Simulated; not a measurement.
# The ZnS/CdS superlattice along [001]: levels across the interface

Wanted: how the levels line up in the ZnS/CdS superlattice along [001]. Spin–orbit coupling is left out of the bands unless a step names it.

Main program and level: unnamed code; DFT, LDA, plane-wave PAW, default files, scalar-relativistic.

## Step 1: The structure

The cell holds 16 atoms: 4 Zn, 8 S and 4 Cd. Its edges and angles: a = 3.973 Å, b = 3.973 Å, c = 22.474 Å, α = 90.0°, β = 90.0°, γ = 90.0°. It derives from ZnS and CdS. How the cell was made: superlattice; lower half ZnS; upper half CdS; 8 atomic planes a side; in-plane lattice 5.6185 Å as the cubic edge; in-plane lattice (Å): 5.6185. The structure's axis is c.

## Step 2: Relaxing the atoms

Atoms near a foreign or missing neighbour move off the ideal sites, so they are relaxed first.

The input, input.yaml:

```yaml
crystal:
  lattice:
    - [3.9728794501, 0.0, 0.0]
    - [0.0, 3.9728794501, 0.0]
    - [0.0, 0.0, 22.474]
  atoms:
    - { symbol: Zn, position: [0.0, 0.0, 0.0] }
    - { symbol: S, position: [0.5, 0.0, 0.0574892098] }
    - { symbol: Zn, position: [0.5, 0.5, 0.1149784195] }
    - { symbol: S, position: [0.0, 0.5, 0.1724676293] }
    - { symbol: Zn, position: [0.0, 0.0, 0.229956839] }
    - { symbol: S, position: [0.5, 0.0, 0.2874460488] }
    - { symbol: Zn, position: [0.5, 0.5, 0.3449352585] }
    - { symbol: S, position: [0.0, 0.5, 0.4024244683] }
    - { symbol: Cd, position: [0.0, 0.0, 0.459913678] }
    - { symbol: S, position: [0.5, 0.0, 0.5274244683] }
    - { symbol: Cd, position: [0.5, 0.5, 0.5949352585] }
    - { symbol: S, position: [0.0, 0.5, 0.6624460488] }
    - { symbol: Cd, position: [0.0, 0.0, 0.729956839] }
    - { symbol: S, position: [0.5, 0.0, 0.7974676293] }
    - { symbol: Cd, position: [0.5, 0.5, 0.8649784195] }
    - { symbol: S, position: [0.0, 0.5, 0.9324892098] }
kpoints:
  mp_grid: { grid: [6, 6, 1] }
scf:
  occupations: { method: fermi_dirac, width: 0.02 }
  n_extra_bands: 16
hamiltonian:
  xc: lda
  pseudopotentials: { kind: paw }
output:
  forces: true
relax:
  f_tol: 0.03
  max_steps: 40
  cell: { fix: [a, b, angles] }
```

Run with:

```
$ dft run input.yaml --threads 3 --pin off --max-ram 8192MiB --backend cpu --events-out ev --progress --plain --runs-dir out
```

Numbers of over 12 decimals in the logs are rounded to 6 here.

Log:

```text
scf.n_extra_bands = 16 over 88 filled bands (N_el = 176.0): the run solves 104 bands
Engine: dft, x86_64-unknown-linux-gnu
Pseudopotentials: kind: paw
Pseudopotential: Zn, paw, valence charge 12, recommended cutoff 420 eV (normal), Zn.paw
Pseudopotential: S, paw, valence charge 6, recommended cutoff 420 eV (normal), S.paw
Pseudopotential: Cd, paw, valence charge 20, recommended cutoff 420 eV (normal), Cd.paw
Functional definition: SPW92
  exchange = slater_x
  correlation = pw_c
Crystal: 16 atoms, lattice volume = 354.724 Å³
Basis set: ecut = 420 eV, 6947 PW (Γ)
Bands: 104, of which v1, the nominal top of the filled ones, is band 88 counted from 1 (87 counted from 0)
Symmetry: 4 space group operations
Space group: Pmm2 (ITA 25), of the structure as read, at distance tolerance 7.1e-5 Å
k-points: 16 of 36
Non-local potential: Zn, projectors of the file, l = 0: 2, l = 1: 2, l = 2: 3, l = 3: 1
Non-local potential: S, projectors of the file, l = 0: 2, l = 1: 2, l = 2: 2
Non-local potential: Cd, projectors of the file, l = 0: 3, l = 1: 2, l = 2: 2, l = 3: 1
PAW form: soft (Blöchl's): semilocal exchange-correlation on the pseudo side does not see the compensation charge
PAW frozen core: Zn, regenerated for the run's functional, and the local potential with it (the file was generated under x = pbe(κ = 0.804, μ = 0.219515), c = pbe(β = 0.066725))
PAW frozen core: S, regenerated for the run's functional, and the local potential with it (the file was generated under x = pbe(κ = 0.804, μ = 0.219515), c = pbe(β = 0.066725))
PAW frozen core: Cd, regenerated for the run's functional, and the local potential with it (the file was generated under x = pbe(κ = 0.804, μ = 0.219515), c = pbe(β = 0.066725))
PAW one-centre angular grid: Zn, 590 points (default); XC on 64 Gauss nodes
PAW one-centre angular grid: S, 110 points (default); XC on 64 Gauss nodes
PAW one-centre angular grid: Cd, 590 points (default); XC on 64 Gauss nodes
Initial density: superposition of atomic densities (neutral atoms: chi_scale 0, normalization atom), corrected by the library's trained network
Initial wavefunctions: pseudopotential atomic-orbital guess
Functional: x = slater, c = lda
SCF iter   1: F=—  HF=-52423.594937 eV  |F-HF|=—  |Δ(HF+E_count)|=         —  Δρ=7.93e-3  dr2=2.27e-1  ethr=1.77e-3  ⟨swp⟩=6.7  Hψ=6125  notcnv=0  defer=18
preconditioner: auto → Resta (q_TF=auto, 2.428 Å⁻¹)  ε∞=6.0  [insulator: Δε(μ)=0.952 eV  Ē_g=10.574 eV  σ=0.020 eV  W_gap=1.00  n_scr=96 (ndim 8)  ℏωp=23.7 eV  f_vac=0.077  D(μ)=0.00/eV (n_scr^D=0)  ε∞_Penn≈6.0]
SCF iter   2: F=—  HF=-52423.539152 eV  |F-HF|=—  |Δ(HF+E_count)|=   5.58e-2  Δρ=3.39e-3  dr2=4.54e-2  ethr=1.29e-4  ⟨swp⟩=3.0  Hψ=3370  notcnv=0  defer=150
SCF iter   3: F=—  HF=-52423.526927 eV  |F-HF|=—  |Δ(HF+E_count)|=   1.22e-2  Δρ=1.38e-3  dr2=4.47e-3  ethr=2.58e-5  ⟨swp⟩=2.0  Hψ=2371  notcnv=0  defer=150
SCF iter   4: F=—  HF=-52423.525681 eV  |F-HF|=—  |Δ(HF+E_count)|=   1.25e-3  Δρ=5.70e-4  dr2=9.07e-4  ethr=2.54e-6  ⟨swp⟩=2.0  Hψ=2329  notcnv=0  defer=150
SCF iter   5: F=—  HF=-52423.525406 eV  |F-HF|=—  |Δ(HF+E_count)|=   2.75e-4  Δρ=1.75e-4  dr2=1.38e-4  ethr=5.15e-7  ⟨swp⟩=2.0  Hψ=2107  notcnv=0  defer=150
SCF iter   6: F=—  HF=-52423.525441 eV  |F-HF|=—  |Δ(HF+E_count)|=   3.48e-5  Δρ=6.33e-5  dr2=1.55e-5  ethr=7.86e-8  ⟨swp⟩=2.0  Hψ=2630  notcnv=0  defer=150
SCF iter   7: F=—  HF=-52423.525652 eV  |F-HF|=—  |Δ(HF+E_count)|=   2.11e-4  Δρ=2.28e-5  dr2=1.37e-6  ethr=8.81e-9  ⟨swp⟩=2.0  Hψ=2109  notcnv=0  defer=150
SCF iter   8: F=—  HF=-52423.525652 eV  |F-HF|=—  |Δ(HF+E_count)|=   2.77e-7  Δρ=1.15e-5  dr2=3.20e-7  ethr=7.81e-10  ⟨swp⟩=2.0  Hψ=2386  notcnv=0  defer=150
SCF iter   9: F=-52423.525652 eV  HF=-52423.525652 eV  |F-HF|=3.58e-9  |Δ(HF+E_count)|=   5.66e-8  Δρ=3.20e-6  dr2=3.10e-8  ethr=5.68e-11  ⟨swp⟩=4.1  Hψ=5049  notcnv=0
SCF 1 converged in 9 iterations: F = -52423.525652 eV  dr2 = 3.10e-8
  greatest PAW one-centre occupation: 1.000 electrons in one spin orbital (limit 2), on the Cd atom at site 8 (counted from 0), in its partial waves of l = 0
relax step   1: F+E_penalty+E_count = -52423.52565176 eV  Δ(F+E_penalty+E_count) = +0.000e0 eV  max|allowed force component| = 1.506e0 eV/Å  Δτ_max = 0.0000 Å  P = -2.989 GPa  Ω = 354.724 Å³  fix = [a, b, alpha, beta, gamma]  reactions: a -3.526, b -2.589 GPa  (9 SCF iters, dr2 threshold 1.00e-7 eV, accepted)
Crystal: 16 atoms, lattice volume = 345.291 Å³
Basis set: ecut = 420 eV, 6809 PW (Γ)
Initial density: handed on by an earlier stage of this run
Initial wavefunctions: those handed on with the density
iter 1 solved again at ethr=5.16e-5 eV; its pass at ethr=3.10e-3 eV (dr2=9.08e-2 eV) is discarded
SCF iter   1: F=—  HF=-52423.985180 eV  |F-HF|=—  |Δ(HF+E_count)|=         —  Δρ=7.91e-3  dr2=9.36e-2  ethr=5.16e-5  ⟨swp⟩=4.9  Hψ=8288  notcnv=0  defer=2
preconditioner: auto → Resta (q_TF=auto, 2.438 Å⁻¹)  ε∞=6.0  [insulator: Δε(μ)=1.275 eV  Ē_g=10.732 eV  σ=0.020 eV  W_gap=1.00  n_scr=96 (ndim 8)  ℏωp=24.0 eV  f_vac=0.054  D(μ)=0.00/eV (n_scr^D=0)  ε∞_Penn≈6.0]
SCF iter   2: F=—  HF=-52423.967402 eV  |F-HF|=—  |Δ(HF+E_count)|=   1.78e-2  Δρ=4.20e-3  dr2=2.82e-2  ethr=5.16e-5  ⟨swp⟩=2.2  Hψ=2037  notcnv=0  defer=11
SCF iter   3: F=—  HF=-52423.964368 eV  |F-HF|=—  |Δ(HF+E_count)|=   3.03e-3  Δρ=1.49e-3  dr2=5.07e-3  ethr=1.60e-5  ⟨swp⟩=2.9  Hψ=2866  notcnv=0  defer=11
SCF iter   4: F=—  HF=-52423.961565 eV  |F-HF|=—  |Δ(HF+E_count)|=   2.80e-3  Δρ=4.08e-4  dr2=9.21e-4  ethr=2.88e-6  ⟨swp⟩=2.4  Hψ=2787  notcnv=0  defer=57
SCF iter   5: F=—  HF=-52423.961598 eV  |F-HF|=—  |Δ(HF+E_count)|=   3.29e-5  Δρ=1.52e-4  dr2=9.99e-5  ethr=5.23e-7  ⟨swp⟩=2.1  Hψ=2588  notcnv=0  defer=57
SCF iter   6: F=—  HF=-52423.961584 eV  |F-HF|=—  |Δ(HF+E_count)|=   1.33e-5  Δρ=5.82e-5  dr2=1.15e-5  ethr=5.68e-8  ⟨swp⟩=2.0  Hψ=2906  notcnv=0  defer=57
SCF iter   7: F=—  HF=-52423.961585 eV  |F-HF|=—  |Δ(HF+E_count)|=   7.86e-7  Δρ=3.99e-5  dr2=3.80e-6  ethr=6.56e-9  ⟨swp⟩=2.0  Hψ=2910  notcnv=0  defer=57
SCF iter   8: F=-52423.961583 eV  HF=-52423.961584 eV  |F-HF|=9.97e-7  |Δ(HF+E_count)|=   1.16e-6  Δρ=1.87e-5  dr2=8.04e-7  ethr=9.09e-10  ⟨swp⟩=5.0  Hψ=6283  notcnv=0
SCF 2 converged in 8 iterations: F = -52423.961583 eV  dr2 = 8.04e-7
relax step   2: F+E_penalty+E_count = -52423.96158310 eV  Δ(F+E_penalty+E_count) = -4.359e-1 eV  max|allowed force component| = 4.319e-1 eV/Å  Δτ_max = 0.1623 Å  P = -1.630 GPa  Ω = 345.291 Å³  energy of the carried Pulay correction = +1.624e-3 eV  fix = [a, b, alpha, beta, gamma]  reactions: a -2.172, b -1.993 GPa  (8 SCF iters, dr2 threshold 1.60e-6 eV, accepted)
Crystal: 16 atoms, lattice volume = 341.933 Å³
Basis set: ecut = 420 eV, 6713 PW (Γ)
iter 1 solved again at ethr=4.71e-6 eV; its pass at ethr=3.10e-3 eV (dr2=8.30e-3 eV) is discarded
SCF iter   1: F=—  HF=-52423.993994 eV  |F-HF|=—  |Δ(HF+E_count)|=         —  Δρ=2.30e-3  dr2=8.43e-3  ethr=4.71e-6  ⟨swp⟩=3.8  Hψ=8256  notcnv=0  defer=1
preconditioner: auto → Resta (q_TF=auto, 2.442 Å⁻¹)  ε∞=6.0  [insulator: Δε(μ)=1.299 eV  Ē_g=10.761 eV  σ=0.020 eV  W_gap=1.00  n_scr=96 (ndim 8)  ℏωp=24.1 eV  f_vac=0.054  D(μ)=0.00/eV (n_scr^D=0)  ε∞_Penn≈6.0]
SCF iter   2: F=—  HF=-52423.992633 eV  |F-HF|=—  |Δ(HF+E_count)|=   1.36e-3  Δρ=1.21e-3  dr2=2.38e-3  ethr=4.71e-6  ⟨swp⟩=2.6  Hψ=2789  notcnv=0  defer=2
SCF iter   3: F=—  HF=-52423.992471 eV  |F-HF|=—  |Δ(HF+E_count)|=   1.62e-4  Δρ=5.01e-4  dr2=5.12e-4  ethr=1.35e-6  ⟨swp⟩=2.0  Hψ=2650  notcnv=0  defer=2
SCF iter   4: F=—  HF=-52423.992429 eV  |F-HF|=—  |Δ(HF+E_count)|=   4.21e-5  Δρ=1.10e-4  dr2=5.95e-5  ethr=2.91e-7  ⟨swp⟩=2.2  Hψ=2665  notcnv=0  defer=3
SCF iter   5: F=—  HF=-52423.992419 eV  |F-HF|=—  |Δ(HF+E_count)|=   1.00e-5  Δρ=3.46e-5  dr2=5.72e-6  ethr=3.38e-8  ⟨swp⟩=2.2  Hψ=2695  notcnv=0  defer=2
SCF iter   6: F=-52423.992418 eV  HF=-52423.992418 eV  |F-HF|=2.21e-7  |Δ(HF+E_count)|=   3.52e-7  Δρ=1.30e-5  dr2=5.37e-7  ethr=9.09e-10  ⟨swp⟩=4.9  Hψ=6383  notcnv=0
SCF 3 converged in 6 iterations: F = -52423.992418 eV  dr2 = 5.37e-7
relax step   3: F+E_penalty+E_count = -52423.99241797 eV  Δ(F+E_penalty+E_count) = -3.083e-2 eV  max|allowed force component| = 3.343e-2 eV/Å  Δτ_max = 0.0744 Å  P = -1.022 GPa  Ω = 341.933 Å³  energy of the carried Pulay correction = +2.213e-3 eV  fix = [a, b, alpha, beta, gamma]  reactions: a -1.550, b -1.546 GPa  (6 SCF iters, dr2 threshold 1.60e-6 eV, accepted)
[...]
relax step   4: F+E_penalty+E_count = -52423.99264442 eV  Δ(F+E_penalty+E_count) = -2.265e-4 eV  max|allowed force component| = 2.077e-3 eV/Å  Δτ_max = 0.0048 Å  P = -1.047 GPa  Ω = 342.062 Å³  energy of the carried Pulay correction = +2.190e-3 eV  fix = [a, b, alpha, beta, gamma]  reactions: a -1.572, b -1.570 GPa  (5 SCF iters, dr2 threshold 6.98e-8 eV, accepted)
Initial wavefunctions: pseudopotential atomic-orbital guess (no wavefunctions were taken with the density)
iter 1 solved again at ethr=1.18e-7 eV; its pass at ethr=3.10e-3 eV (dr2=2.07e-4 eV) is discarded
SCF iter   1: F=—  HF=-52423.990138 eV  |F-HF|=—  |Δ(HF+E_count)|=         —  Δρ=5.33e-5  dr2=1.65e-6  ethr=1.18e-7  ⟨swp⟩=5.6  Hψ=11319  notcnv=0  defer=1
preconditioner: auto → Resta (q_TF=auto, 2.442 Å⁻¹)  ε∞=6.0  [insulator: Δε(μ)=1.296 eV  Ē_g=10.761 eV  σ=0.020 eV  W_gap=1.00  n_scr=96 (ndim 8)  ℏωp=24.1 eV  f_vac=0.055  D(μ)=0.00/eV (n_scr^D=0)  ε∞_Penn≈6.0]
SCF iter   2: F=—  HF=-52423.990343 eV  |F-HF|=—  |Δ(HF+E_count)|=   2.05e-4  Δρ=3.92e-5  dr2=1.97e-6  ethr=9.36e-10  ⟨swp⟩=2.2  Hψ=3122  notcnv=0  defer=1
SCF iter   3: F=—  HF=-52423.990343 eV  |F-HF|=—  |Δ(HF+E_count)|=   5.83e-8  Δρ=1.10e-5  dr2=8.85e-8  ethr=9.36e-10  ⟨swp⟩=2.0  Hψ=2263  notcnv=0
SCF iter   4: F=—  HF=-52423.990343 eV  |F-HF|=—  |Δ(HF+E_count)|=   1.33e-7  Δρ=2.12e-6  dr2=1.05e-8  ethr=5.03e-11  ⟨swp⟩=2.0  Hψ=2699  notcnv=0
SCF iter   5: F=—  HF=-52423.990343 eV  |F-HF|=—  |Δ(HF+E_count)|=   1.66e-9  Δρ=8.19e-7  dr2=1.04e-9  ethr=5.98e-12  ⟨swp⟩=2.0  Hψ=2911  notcnv=0
SCF iter   6: F=-52423.990343 eV  HF=-52423.990343 eV  |F-HF|=1.46e-11  |Δ(HF+E_count)|=   2.55e-9  Δρ=2.19e-7  dr2=1.13e-10  ethr=1.00e-12  ⟨swp⟩=3.0  Hψ=6441  notcnv=0
SCF 5 converged in 6 iterations: F = -52423.990343 eV  dr2 = 1.13e-10
relax step   5: F+E_penalty+E_count = -52423.99034299 eV  Δ(F+E_penalty+E_count) = +2.301e-3 eV  max|allowed force component| = 2.092e-3 eV/Å  Δτ_max = 0.0000 Å  P = -1.045 GPa  Ω = 342.062 Å³  fix = [a, b, alpha, beta, gamma]  reactions: a -1.568, b -1.567 GPa  stress off target by 1.76e-4 GPa on what of the cell is left free  SCF on the basis re-selected at this cell (its energy is not comparable with the rows above)  (6 SCF iters)
basis re-selected at this cell: Δ(F+E_penalty+E_count) = +2.301e-3 eV, ΔP = +0.002 GPa vs the last step (what re-selecting the basis moved, of the pressure what is left beyond the Pulay correction that the steps carried, after the strain that the cell walked since its last selection, with what the two solves' SCF thresholds leave and, on support functions, any second-order correction that the steps lacked; it is no measure of the basis error at this ecutwfc). The dense FFT grid was sized anew with the basis: this SCF ran on 27×27×150 points, the steps before it on 27×27×160, so part of this shift can come from that change (see relax.cell in the input reference). [rest of the remark cut]
SCF converged after 6 iterations
Free energy (F): -52423.990343 eV
Harris-Foulkes:  -52423.990343 eV  (|F-HF|=1.46e-11)
Internal energy: -52423.990343 eV  (E = F + TS)
E sigma→0 (E₀):  -52423.990343 eV
Fermi energy:    7.372057 eV
--- Per-component energies (eV) ---
  E_band       = -1989.500362
  E_kinetic    = 3409.057134
  E_local      = -25073.245906  (includes V_loc(G=0)·N_el)
  E_nonlocal   = 2867.020465
  E_hartree    = 11206.912833
  E_xc         = -2015.862828
  E_vxc        = -1803.830157  (∫ρ·V_xc dr)
  E_paw        = -27365.877518  (= ΣΔE_a)
  E_vpaw       = -3802.326603  (= ΣTr[D̂ρ^β])
  E_aug_tail   = -0.001422  (compensation charges beyond the density's cutoff)
  E_ewald      = -15462.513522
  E_core_change = 10.520421  (= ΣΔE_core)
  E_smearing   = -0.000000  (= −TS)
  E_closure    = 0.000000  (closes the sum)
  Σ components = -52423.990343   (vs F -52423.990343, Δ=0.00e0)
--- Forces (eV/Å), atoms counted from 1 ---
  atom   1  Zn     0.00000000     0.00000000    -0.00094241
  atom   2  S      0.00000000     0.00000000     0.00156297
  atom   3  Zn     0.00000000     0.00000000    -0.00051679
  atom   4  S      0.00000000     0.00000000    -0.00006439
  atom   5  Zn     0.00000000     0.00000000     0.00008288
  atom   6  S      0.00000000     0.00000000    -0.00209278
  atom   7  Zn     0.00000000     0.00000000     0.00172725
  atom   8  S      0.00000000     0.00000000    -0.00031964
  atom   9  Cd     0.00000000     0.00000000     0.00064378
  atom  10  S      0.00000000     0.00000000    -0.00051983
  atom  11  Cd     0.00000000     0.00000000     0.00050238
  atom  12  S      0.00000000     0.00000000    -0.00024852
  atom  13  Cd     0.00000000     0.00000000     0.00022415
  atom  14  S      0.00000000     0.00000000     0.00010284
  atom  15  Cd     0.00000000     0.00000000    -0.00044072
  atom  16  S      0.00000000     0.00000000     0.00027942
  max |Σ_I F_I| component: 1.94e-5 eV/Å
--- Stress (GPa, compression-positive) ---
       -1.568296       0.000000       0.000000
        0.000000      -1.566909       0.000000
        0.000000       0.000000      -0.000176
  P = ⅓ Tr σ = -1.0451 GPa (-10.451 kbar)
--- Relaxed structure (4 steps of the walk, 4 accepted, 1 SCFs on fresh bases) ---
  F+E_penalty+E_count = -52423.99034299 eV   max|allowed force component| = 2.092e-3 eV/Å   (the final SCF, on the basis selected at the relaxed cell)
  cell:  # Å, volume = 342.0620 Å³
    - [3.9728794501, 0.0, 0.0]
    - [0.0, 3.9728794501, 0.0]
    - [0.0, 0.0, 21.671752]
  atoms:
    - { symbol: Zn, position: [0.0, 0.0, -0.00146274] }
    - { symbol: S, position: [0.5, 0.0, 0.054853] }
    - { symbol: Zn, position: [0.5, 0.5, 0.111149] }
    - { symbol: S, position: [0.0, 0.5, 0.167463] }
    - { symbol: Zn, position: [0.0, 0.0, 0.223775] }
    - { symbol: S, position: [0.5, 0.0, 0.280069] }
    - { symbol: Zn, position: [0.5, 0.5, 0.336374] }
    - { symbol: S, position: [0.0, 0.5, 0.392290] }
    - { symbol: Cd, position: [0.0, 0.0, 0.461270] }
    - { symbol: S, position: [0.5, 0.0, 0.529997] }
    - { symbol: Cd, position: [0.5, 0.5, 0.598723] }
    - { symbol: S, position: [0.0, 0.5, 0.667454] }
    - { symbol: Cd, position: [0.0, 0.0, 0.736182] }
    - { symbol: S, position: [0.5, 0.0, 0.804913] }
    - { symbol: Cd, position: [0.5, 0.5, 0.873639] }
    - { symbol: S, position: [0.0, 0.5, 0.942622] }
```

Elapsed: 93 s, on 3 threads of Intel Xeon at 2.80GHz (Skylake/Cascade Lake), shared host; peak memory 1.1 GiB.

Relaxation path:

| step | energy less that of the first step (eV) | largest force component (eV/Å) | pressure (GPa) | volume (Å³) |
| --- | --- | --- | --- | --- |
| 1 | 0.0000 | 1.5060 | -2.99 | 354.72 |
| 2 | -0.4359 | 0.4319 | -1.63 | 345.29 |
| 3 | -0.4668 | 0.0334 | -1.02 | 341.93 |
| 4 | -0.4670 | 0.0021 | -1.05 | 342.06 |
| 5* | -0.4647 | 0.0021 | -1.05 | 342.06 |

Relaxation steps marked * repeat the geometry before them on a plane-wave basis chosen anew for their cell, so energy and pressure can jump there.

The run keeps the 4 symmetry operations that it works with, so distortions that break them were not tested.

| cell as run | before | after | change |
| --- | --- | --- | --- |
| a (Å) | 3.973 | 3.973 | +0.0 % |
| b (Å) | 3.973 | 3.973 | +0.0 % |
| c (Å) | 22.474 | 21.672 | -3.6 % |
| volume (Å³/atom) | 22.17 | 21.38 | -3.6 % |

The atoms that moved most (Å, as changes of fractional coordinates times the final cell):

| atom | dx | dy | dz | length |
| --- | --- | --- | --- | --- |
| S8 | 0.000 | 0.000 | -0.220 | 0.220 |
| S16 | 0.000 | 0.000 | 0.220 | 0.220 |
| Cd15 | 0.000 | 0.000 | 0.188 | 0.188 |
| Zn7 | 0.000 | 0.000 | -0.186 | 0.186 |
| S14 | 0.000 | 0.000 | 0.161 | 0.161 |
| S6 | 0.000 | 0.000 | -0.160 | 0.160 |
| Cd13 | 0.000 | 0.000 | 0.135 | 0.135 |
| Zn5 | 0.000 | 0.000 | -0.134 | 0.134 |

This step gave:

```
free energy         : -52423.9903 eV
Fermi energy        : 7.372 eV
gap by band count   : 1.295 eV
symmetry operations : 4
pressure            : -1.045 GPa
```

The relaxation ends with a largest force component of 0.0021 eV/Å.

(Continued in part 2 of 3.)

[Logs are printed without paths, hosts, clocks, repeated set-up lines and the standing remarks that a program may print on its own settings, such as how far it seeks lower states.]

[Hosts, paths, dates, database ids (printed as entryN), source tags and the programs' standing remarks are cut or masked in the printed files.]

[Maps of the electrostatic potential energy from the program leave out the sawtooth potential of an applied field or a dipole correction, so their vacuum need not be flat; work functions include it.]
